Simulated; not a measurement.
## The substitutional impurity Ge_Mg in MgF2 (P4_2/mnm) at charge 0

One charge state (0) of a substitutional impurity in MgF2 (P4_2/mnm), run in a cell of 72 host atoms with 1 Mg taken out and 1 Ge put in.

Calculated with an electronic-structure code; plane-wave PAW DFT, PBEsol; relaxation and single points of a defect supercell.

**1. Set-up**

The cell holds 72 atoms: 23 Mg, 48 F and 1 Ge. Cell: a = 9.279 Å, b = 9.279 Å, c = 9.191 Å, α = 90.0°, β = 90.0°, γ = 90.0°. It derives from MgF2 (space group P4_2/mnm). Nearest the centre at fractional (0.500, 0.500, 0.667): Ge68 at 0.00 Å, F15 at 1.99 Å, F71 at 1.99 Å, F28 at 2.00 Å, F54 at 2.00 Å, F34 at 2.00 Å, F48 at 2.00 Å, Mg62 at 3.06 Å.

Structure file:

```xyz
72
Lattice="9.2787 0.0000 0.0000 0.0000 9.2787 0.0000 0.0000 0.0000 9.1909" Properties=species:S:1:pos:R:3 pbc="T T T"
Mg    2.3197    2.3197    1.5318
Mg    0.0000    0.0000    0.0000
F     3.2315    3.2315    0.0000
F     3.7276    0.9118    1.5318
F     1.4079    1.4079    0.0000
F     0.9118    3.7276    1.5318
Mg    2.3197    2.3197    4.5955
Mg    0.0000    0.0000    3.0636
F     3.2315    3.2315    3.0636
F     3.7276    0.9118    4.5955
F     1.4079    1.4079    3.0636
F     0.9118    3.7276    4.5955
Mg    2.3197    2.3197    7.6591
Mg    0.0000    0.0000    6.1273
F     3.2315    3.2315    6.1273
F     3.7276    0.9118    7.6591
F     1.4079    1.4079    6.1273
F     0.9118    3.7276    7.6591
Mg    2.3197    6.9591    1.5318
Mg    0.0000    4.6394    0.0000
F     3.2315    7.8709    0.0000
F     3.7276    5.5512    1.5318
F     1.4079    6.0472    0.0000
F     0.9118    8.3669    1.5318
Mg    2.3197    6.9591    4.5955
Mg    0.0000    4.6394    3.0636
F     3.2315    7.8709    3.0636
F     3.7276    5.5512    4.5955
F     1.4079    6.0472    3.0636
F     0.9118    8.3669    4.5955
Mg    2.3197    6.9591    7.6591
Mg    0.0000    4.6394    6.1273
F     3.2315    7.8709    6.1273
F     3.7276    5.5512    7.6591
F     1.4079    6.0472    6.1273
F     0.9118    8.3669    7.6591
Mg    6.9591    2.3197    1.5318
Mg    4.6394    0.0000    0.0000
F     7.8709    3.2315    0.0000
F     8.3669    0.9118    1.5318
F     6.0472    1.4079    0.0000
F     5.5512    3.7276    1.5318
Mg    6.9591    2.3197    4.5955
Mg    4.6394    0.0000    3.0636
F     7.8709    3.2315    3.0636
F     8.3669    0.9118    4.5955
F     6.0472    1.4079    3.0636
F     5.5512    3.7276    4.5955
Mg    6.9591    2.3197    7.6591
Mg    4.6394    0.0000    6.1273
F     7.8709    3.2315    6.1273
F     8.3669    0.9118    7.6591
F     6.0472    1.4079    6.1273
F     5.5512    3.7276    7.6591
Mg    6.9591    6.9591    1.5318
Mg    4.6394    4.6394    0.0000
F     7.8709    7.8709    0.0000
F     8.3669    5.5512    1.5318
F     6.0472    6.0472    0.0000
F     5.5512    8.3669    1.5318
Mg    6.9591    6.9591    4.5955
Mg    4.6394    4.6394    3.0636
F     7.8709    7.8709    3.0636
F     8.3669    5.5512    4.5955
F     6.0472    6.0472    3.0636
F     5.5512    8.3669    4.5955
Mg    6.9591    6.9591    7.6591
Ge    4.6394    4.6394    6.1273
F     7.8709    7.8709    6.1273
F     8.3669    5.5512    7.6591
F     6.0472    6.0472    6.1273
F     5.5512    8.3669    7.6591
```

Known beforehand: the electronic dielectric constant, (2.03, 2.03, 2.06), and the static one, (5.73, 5.73, 4.84), from a response run on this crystal (DFPT, PBEsol) at that run's own cell.

The cell's shortest repeat is 9.2 Å.

**2. Relaxation, PBEsol**

Random displacements of about 0.05 Å break the site symmetry at the start, so that the relaxation can reach a distorted minimum if there is one. Forces are taken at one point at (¼, ¼, ¼).

Input file q0.relax/input.yaml:

```yaml
crystal:
  lattice:
    - [4.63936861, 0.0, 0.0]
    - [0.0, 4.63936861, 0.0]
    - [0.0, 0.0, 3.06364118]
  atoms:
    - { symbol: Mg, position: [0.5, 0.5, 0.5] }
    - { symbol: Mg, position: [0.0, 0.0, 0.0] }
    - { symbol: F, position: [0.69653738, 0.69653738, 0.0] }
    - { symbol: F, position: [0.80346262, 0.19653738, 0.5] }
    - { symbol: F, position: [0.30346262, 0.30346262, 0.0] }
    - { symbol: F, position: [0.19653738, 0.80346262, 0.5] }
  supercell: [2, 2, 3]
  defects: [{ substitution: { at: 67, symbol: Ge } }]
basis:
  ecutwfc: 420
  xc_grid: 2
hamiltonian:
  xc: pbesol
  pseudopotentials: { kind: paw, paw: { folder: soft_1 }, xc_functional: pbe }
kpoints:
  mp_grid: { grid: [1, 1, 1], shift: [0.25, 0.25, 0.25] }
scf:
  occupations: { method: fixed }
  max_iter: 60
output:
  forces: true
  charged_corrections: { epsilon: [2.03, 2.03, 2.06], static_epsilon: [5.73, 5.73, 4.84] }
relax:
  f_tol: 0.02
  max_steps: 80
  random_displacement: { amplitude: 0.05, seed: 6193 }
checkpoint:
  write: "../q0.relax.run"
  compress: false
  write_wavefunctions: true
  write_every: 100000
```

The run is started by

```sh
> dft run input.yaml --threads 4 --pin off --max-ram 15073MiB --backend cpu --events-out ev --progress --plain --runs-dir out
```

Numbers of over 12 decimals in the logs are rounded to 6 here.

Log:

```text
[... repeated set-up lines and file paths are left out, and long positions are rounded to six places ...]
Engine: dft, aarch64-unknown-linux-gnu
Pseudopotentials: kind: paw
Pseudopotential: Mg, paw, valence charge 10, recommended cutoff 420 eV (normal), soft_1/Mg.paw
Pseudopotential: F, paw, valence charge 7, recommended cutoff 420 eV (normal), soft_1/F.paw
Pseudopotential: Ge, paw, valence charge 14, recommended cutoff 420 eV (normal), soft_1/Ge.paw
Functional definition: PBEsol
  exchange = pbesol_x
  correlation = pbesol_c
Crystal: 72 atoms, lattice volume = 791.292 Å³
Basis set: ecut = 420 eV, 15483 PW (Γ), exchange–correlation on 128×128×128 points (8 copies of the dense FFT grid, shifted against one another)
Bands: 362, of which v1, the nominal top of the filled ones, is band 290 counted from 1 (289 counted from 0)
Symmetry: 1 space group operations
k-points: 1
Non-local potential: Mg, projectors of the file, l = 0: 3, l = 1: 2, l = 2: 1
Non-local potential: F, projectors of the file, l = 0: 2, l = 1: 2, l = 2: 1
Non-local potential: Ge, projectors of the file, l = 0: 2, l = 1: 2, l = 2: 3, l = 3: 1
PAW form: soft (Blöchl's): semilocal exchange-correlation on the pseudo side does not see the compensation charge
PAW frozen core: Mg, regenerated for the run's functional, and the local potential with it (the file was generated under x = pbe(κ = 0.804, μ = 0.219515), c = pbe(β = 0.066725))
PAW frozen core: F, regenerated for the run's functional, and the local potential with it (the file was generated under x = pbe(κ = 0.804, μ = 0.219515), c = pbe(β = 0.066725))
PAW frozen core: Ge, regenerated for the run's functional, and the local potential with it (the file was generated under x = pbe(κ = 0.804, μ = 0.219515), c = pbe(β = 0.066725))
PAW one-centre angular grid: Mg, 110 points (default); XC on 64 Gauss nodes
PAW one-centre angular grid: F, 110 points (default); XC on 64 Gauss nodes
PAW one-centre angular grid: Ge, 590 points (default); XC on 64 Gauss nodes
Initial density: superposition of atomic densities (chi_scale 0.1, normalization cell, long waves kept (reshape's long-wave potential 0.11 eV rms))
Initial wavefunctions: pseudopotential atomic-orbital guess
Functional: x = pbesol(κ = 0.804, μ = 0.123457), c = pbesol(β = 0.046)
SCF iter   1: F=—  HF=-86791.119143 eV  |F-HF|=—  |Δ(HF+E_count)|=         —  Δρ=1.17e-1  dr2=7.37e1  ethr=3.10e-3  ⟨swp⟩=5.0  Hψ=1220  notcnv=0  defer=69
preconditioner: auto → Resta (q_TF=auto, 2.591 Å⁻¹)  ε∞=3.0  [insulator: Δε(μ)=2.837 eV  Ē_g=18.263 eV  n_scr=250 (ndim 8)  ℏωp=25.9 eV  f_vac=0.005  ε∞_Penn≈3.0]
SCF iter   2: F=—  HF=-86768.631776 eV  |F-HF|=—  |Δ(HF+E_count)|=    2.25e1  Δρ=4.78e-2  dr2=1.56e1  ethr=3.10e-3  ⟨swp⟩=3.0  Hψ=661  notcnv=0  defer=69
SCF iter   3: F=—  HF=-86765.456735 eV  |F-HF|=—  |Δ(HF+E_count)|=    3.18e0  Δρ=1.90e-2  dr2=3.06e0  ethr=2.69e-3  ⟨swp⟩=2.0  Hψ=589  notcnv=0  defer=68
SCF iter   4: F=—  HF=-86764.763729 eV  |F-HF|=—  |Δ(HF+E_count)|=   6.93e-1  Δρ=4.38e-3  dr2=1.60e-1  ethr=5.28e-4  ⟨swp⟩=3.0  Hψ=563  notcnv=0  defer=69
SCF iter   5: F=—  HF=-86764.776191 eV  |F-HF|=—  |Δ(HF+E_count)|=   1.25e-2  Δρ=1.77e-3  dr2=1.68e-2  ethr=2.75e-5  ⟨swp⟩=2.0  Hψ=494  notcnv=0  defer=70
SCF iter   6: F=—  HF=-86764.782592 eV  |F-HF|=—  |Δ(HF+E_count)|=   6.40e-3  Δρ=1.11e-3  dr2=5.59e-3  ethr=2.90e-6  ⟨swp⟩=3.0  Hψ=495  notcnv=0  defer=70
SCF iter   7: F=—  HF=-86764.784404 eV  |F-HF|=—  |Δ(HF+E_count)|=   1.81e-3  Δρ=1.49e-4  dr2=1.38e-4  ethr=9.63e-7  ⟨swp⟩=2.0  Hψ=587  notcnv=0  defer=70
SCF iter   8: F=—  HF=-86764.784660 eV  |F-HF|=—  |Δ(HF+E_count)|=   2.56e-4  Δρ=7.48e-5  dr2=2.52e-5  ethr=2.38e-8  ⟨swp⟩=2.0  Hψ=492  notcnv=0  defer=70
SCF iter   9: F=-86764.784658 eV  HF=-86764.784657 eV  |F-HF|=7.39e-7  |Δ(HF+E_count)|=   3.10e-6  Δρ=1.98e-5  dr2=1.95e-6  ethr=1.72e-9  ⟨swp⟩=4.0  Hψ=1141  notcnv=0
SCF 1 converged in 9 iterations: F = -86764.784658 eV  dr2 = 1.95e-6
  greatest PAW one-centre occupation: 1.000 electrons in one spin orbital (limit 2), on the Mg atom at site 1 (counted from 0), in its partial waves of l = 0
relax step   1: F+E_penalty+E_count = -86764.78465763 eV  Δ(F+E_penalty+E_count) = +0.000e0 eV  max|allowed force component| = 2.257e0 eV/Å  Δτ_max = 0.0000 Å  (9 SCF iters, dr2 threshold 1.00e-5 eV, accepted)
[... the SCF cycles and remarks between the steps are left out from here to the last step ...]
relax step   2: F+E_penalty+E_count = -86766.21550513 eV  Δ(F+E_penalty+E_count) = -1.431e0 eV  max|allowed force component| = 1.131e0 eV/Å  Δτ_max = 0.1027 Å  (5 SCF iters, dr2 threshold 1.00e-4 eV, accepted)
relax step   3: F+E_penalty+E_count = -86766.92429786 eV  Δ(F+E_penalty+E_count) = -7.088e-1 eV  max|allowed force component| = 1.280e-1 eV/Å  Δτ_max = 0.1313 Å  (6 SCF iters, dr2 threshold 8.00e-5 eV, accepted)
relax step   4: F+E_penalty+E_count = -86766.93360914 eV  Δ(F+E_penalty+E_count) = -9.311e-3 eV  max|allowed force component| = 1.216e-2 eV/Å  Δτ_max = 0.0182 Å  (6 SCF iters, dr2 threshold 1.02e-6 eV, accepted)
iter 1 solved again at ethr=9.87e-11 eV; its pass at ethr=3.10e-3 eV (dr2=5.73e-7 eV) is discarded
SCF iter   1: F=—  HF=-86766.933543 eV  |F-HF|=—  |Δ(HF+E_count)|=         —  Δρ=1.06e-5  dr2=5.72e-7  ethr=9.87e-11  ⟨swp⟩=1.0  Hψ=883  notcnv=0  defer=65
SCF iter   2: F=-86766.933609 eV  HF=-86766.933609 eV  |F-HF|=2.15e-8  |Δ(HF+E_count)|=   6.61e-5  Δρ=3.38e-6  dr2=8.24e-8  ethr=1.72e-11  ⟨swp⟩=3.0  Hψ=1248  notcnv=0
SCF 5 converged in 2 iterations: F = -86766.933609 eV  dr2 = 8.24e-8
relax step   5: F+E_penalty+E_count = -86766.93360942 eV  Δ(F+E_penalty+E_count) = -2.805e-7 eV  max|allowed force component| = 1.219e-2 eV/Å  Δτ_max = 0.0000 Å  (2 SCF iters, accepted)
NSCF: frozen V_eff on 1 k-points
the band table was solved once a step of the walk had ended and its energy, with any forces and stress, was formed, with the checks that follow a solve (1508 applications of the Hamiltonian). They found nothing against the state; [...]
SCF converged after 2 iterations
Free energy (F): -86766.933609 eV
Harris-Foulkes:  -86766.933609 eV  (|F-HF|=2.15e-8)
Internal energy: -86766.933609 eV  (E = F + TS)
E sigma→0 (E₀):  -86766.933609 eV
Fermi energy:    4.721052 eV
--- Per-component energies (eV) ---
  E_band       = -9664.233369
  E_kinetic    = 11272.820049
  E_local      = -66681.493976  (includes V_loc(G=0)·N_el)
  E_nonlocal   = 8904.705314
  E_hartree    = 23587.564832
  E_xc         = -4354.767331
  E_vxc        = -5597.594379  (∫ρ·V_xc dr)
  E_paw        = -18144.614739  (= ΣΔE_a)
  E_vpaw       = -4737.828628  (= ΣTr[D̂ρ^β])
  E_aug_tail   = 0.029315  (compensation charges beyond the density's cutoff)
  E_ewald      = -41355.486093
  E_core_change = 4.309019  (= ΣΔE_core)
  E_smearing   = -0.000000  (= −TS)
  E_closure    = -0.000000  (closes the sum)
  Σ components = -86766.933609   (vs F -86766.933609, Δ=0.00e0)
--- Forces (eV/Å), atoms counted from 1 ---
  atom   1  Mg    -0.00169672     0.00490081    -0.00266887
  atom   2  Mg    -0.00062274     0.00150935     0.00311486
  [... 12 atoms left out ...]
  atom  15  F      0.00589287    -0.00105274    -0.00069621
  [... 12 atoms left out ...]
  atom  28  F     -0.00553525     0.00394368    -0.00399795
  [... 5 atoms left out ...]
  atom  34  F     -0.00487536     0.00470827     0.00393175
  atom  35  F      0.00191251     0.00135228     0.00013806
  [... 12 atoms left out ...]
  atom  48  F     -0.00081236    -0.00115410     0.01011167
  [... 5 atoms left out ...]
  atom  54  F      0.00047559    -0.00249780    -0.01138006
  [... 1 atom left out ...]
  atom  56  Mg     0.00506221    -0.00622457    -0.00003084
  [... 5 atoms left out ...]
  atom  62  Mg     0.00839045    -0.00669460    -0.00015237
  [... 5 atoms left out ...]
  atom  68  Ge     0.00897180    -0.01219022    -0.00011550
  [... 2 atoms left out ...]
  atom  71  F      0.00287497    -0.00292966    -0.00059808
  [... 1 atom left out ...]
  max |Σ_I F_I| component: 4.67e-5 eV/Å
--- Band table (eV) ---
  k-point 0: bands = ["-68.1431", "-68.1416", "-68.0984", "-68.0979", [... 354 left out ...] "17.8915", "17.9253", "17.9345", "17.9646"]
--- Relaxed structure (5 steps of the walk, 5 accepted, 0 SCFs on fresh bases) ---
  F+E_penalty+E_count = -86766.93360942 eV   max|allowed force component| = 1.219e-2 eV/Å
  atoms:
    - { symbol: Mg, position: [0.250179, 0.250414, 0.166509] }
    - { symbol: Mg, position: [-0.000280, -0.000196, 0.001072] }
    [... 12 atoms left out ...]
    - { symbol: F, position: [0.336322, 0.337675, 0.666497] }
    [... 12 atoms left out ...]
    - { symbol: F, position: [0.395506, 0.604218, 0.481148] }
    [... 5 atoms left out ...]
    - { symbol: F, position: [0.395440, 0.604088, 0.851906] }
    - { symbol: F, position: [0.152998, 0.651053, 0.666474] }
    [... 12 atoms left out ...]
    - { symbol: F, position: [0.604592, 0.395311, 0.479546] }
    [... 5 atoms left out ...]
    - { symbol: F, position: [0.604520, 0.395286, 0.853496] }
    [... 1 atom left out ...]
    - { symbol: Mg, position: [0.499530, 0.500043, 0.005232] }
    [... 5 atoms left out ...]
    - { symbol: Mg, position: [0.499515, 0.500037, 0.327868] }
    [... 5 atoms left out ...]
    - { symbol: Ge, position: [0.500245, 0.499341, 0.666540] }
    [... 2 atoms left out ...]
    - { symbol: F, position: [0.661724, 0.663215, 0.666542] }
    [... 1 atom left out ...]
```

The job ended after 67 s (4 threads of Arm Neoverse V1, shared host; peak memory 1.8 GiB; 4.2 min of CPU time).

Step by step:

```csv
step,energy less that of the first step (eV),largest force component (eV/Å)
1,0.0000,2.2566
2,-1.4308,1.1314
3,-2.1396,0.1280
4,-2.1490,0.0122
5,-2.1490,0.0122
```

The atoms that moved most (Å, from the sites as typed, ahead of the random displacement, the mean shift of all atoms taken out):

```csv
atom,dx,dy,dz,length
F54,0.061,-0.059,0.187,0.205
F48,0.062,-0.058,-0.186,0.205
F34,-0.055,0.055,0.172,0.189
F28,-0.055,0.056,-0.172,0.189
F15,-0.108,-0.097,0.000,0.145
F71,0.096,0.108,0.000,0.144
Mg7,-0.042,-0.040,-0.023,0.063
Mg13,-0.042,-0.040,0.023,0.062
```

The largest force component ends at 0.0122 eV/Å, within the tolerance of 0.02 eV/Å. The energy fell by 2.15 eV, counted from the randomly displaced start.

Neighbours of Ge68 at the end:

```csv
atom,distance (Å)
F71,2.135
F15,2.136
F34,2.189
F28,2.190
F54,2.196
F48,2.196
Mg62,3.113
Mg56,3.113
```

(Part 1 of 2 ends here.)

[Logs are printed without paths, hosts, clocks, repeated set-up lines and the standing remarks that a program may print on its own settings, such as how far it seeks lower states.]

[Hosts, paths, dates, database ids (printed as entryN), source tags and the programs' standing remarks are cut or masked in the printed files.]

[A defect's name tells the site on which it was built; relaxed atoms can leave that site.]

[For some hosts the program warned that the k-mesh of the response run may be too coarse for force constants and the static dielectric constant; such warnings are not shown here.]
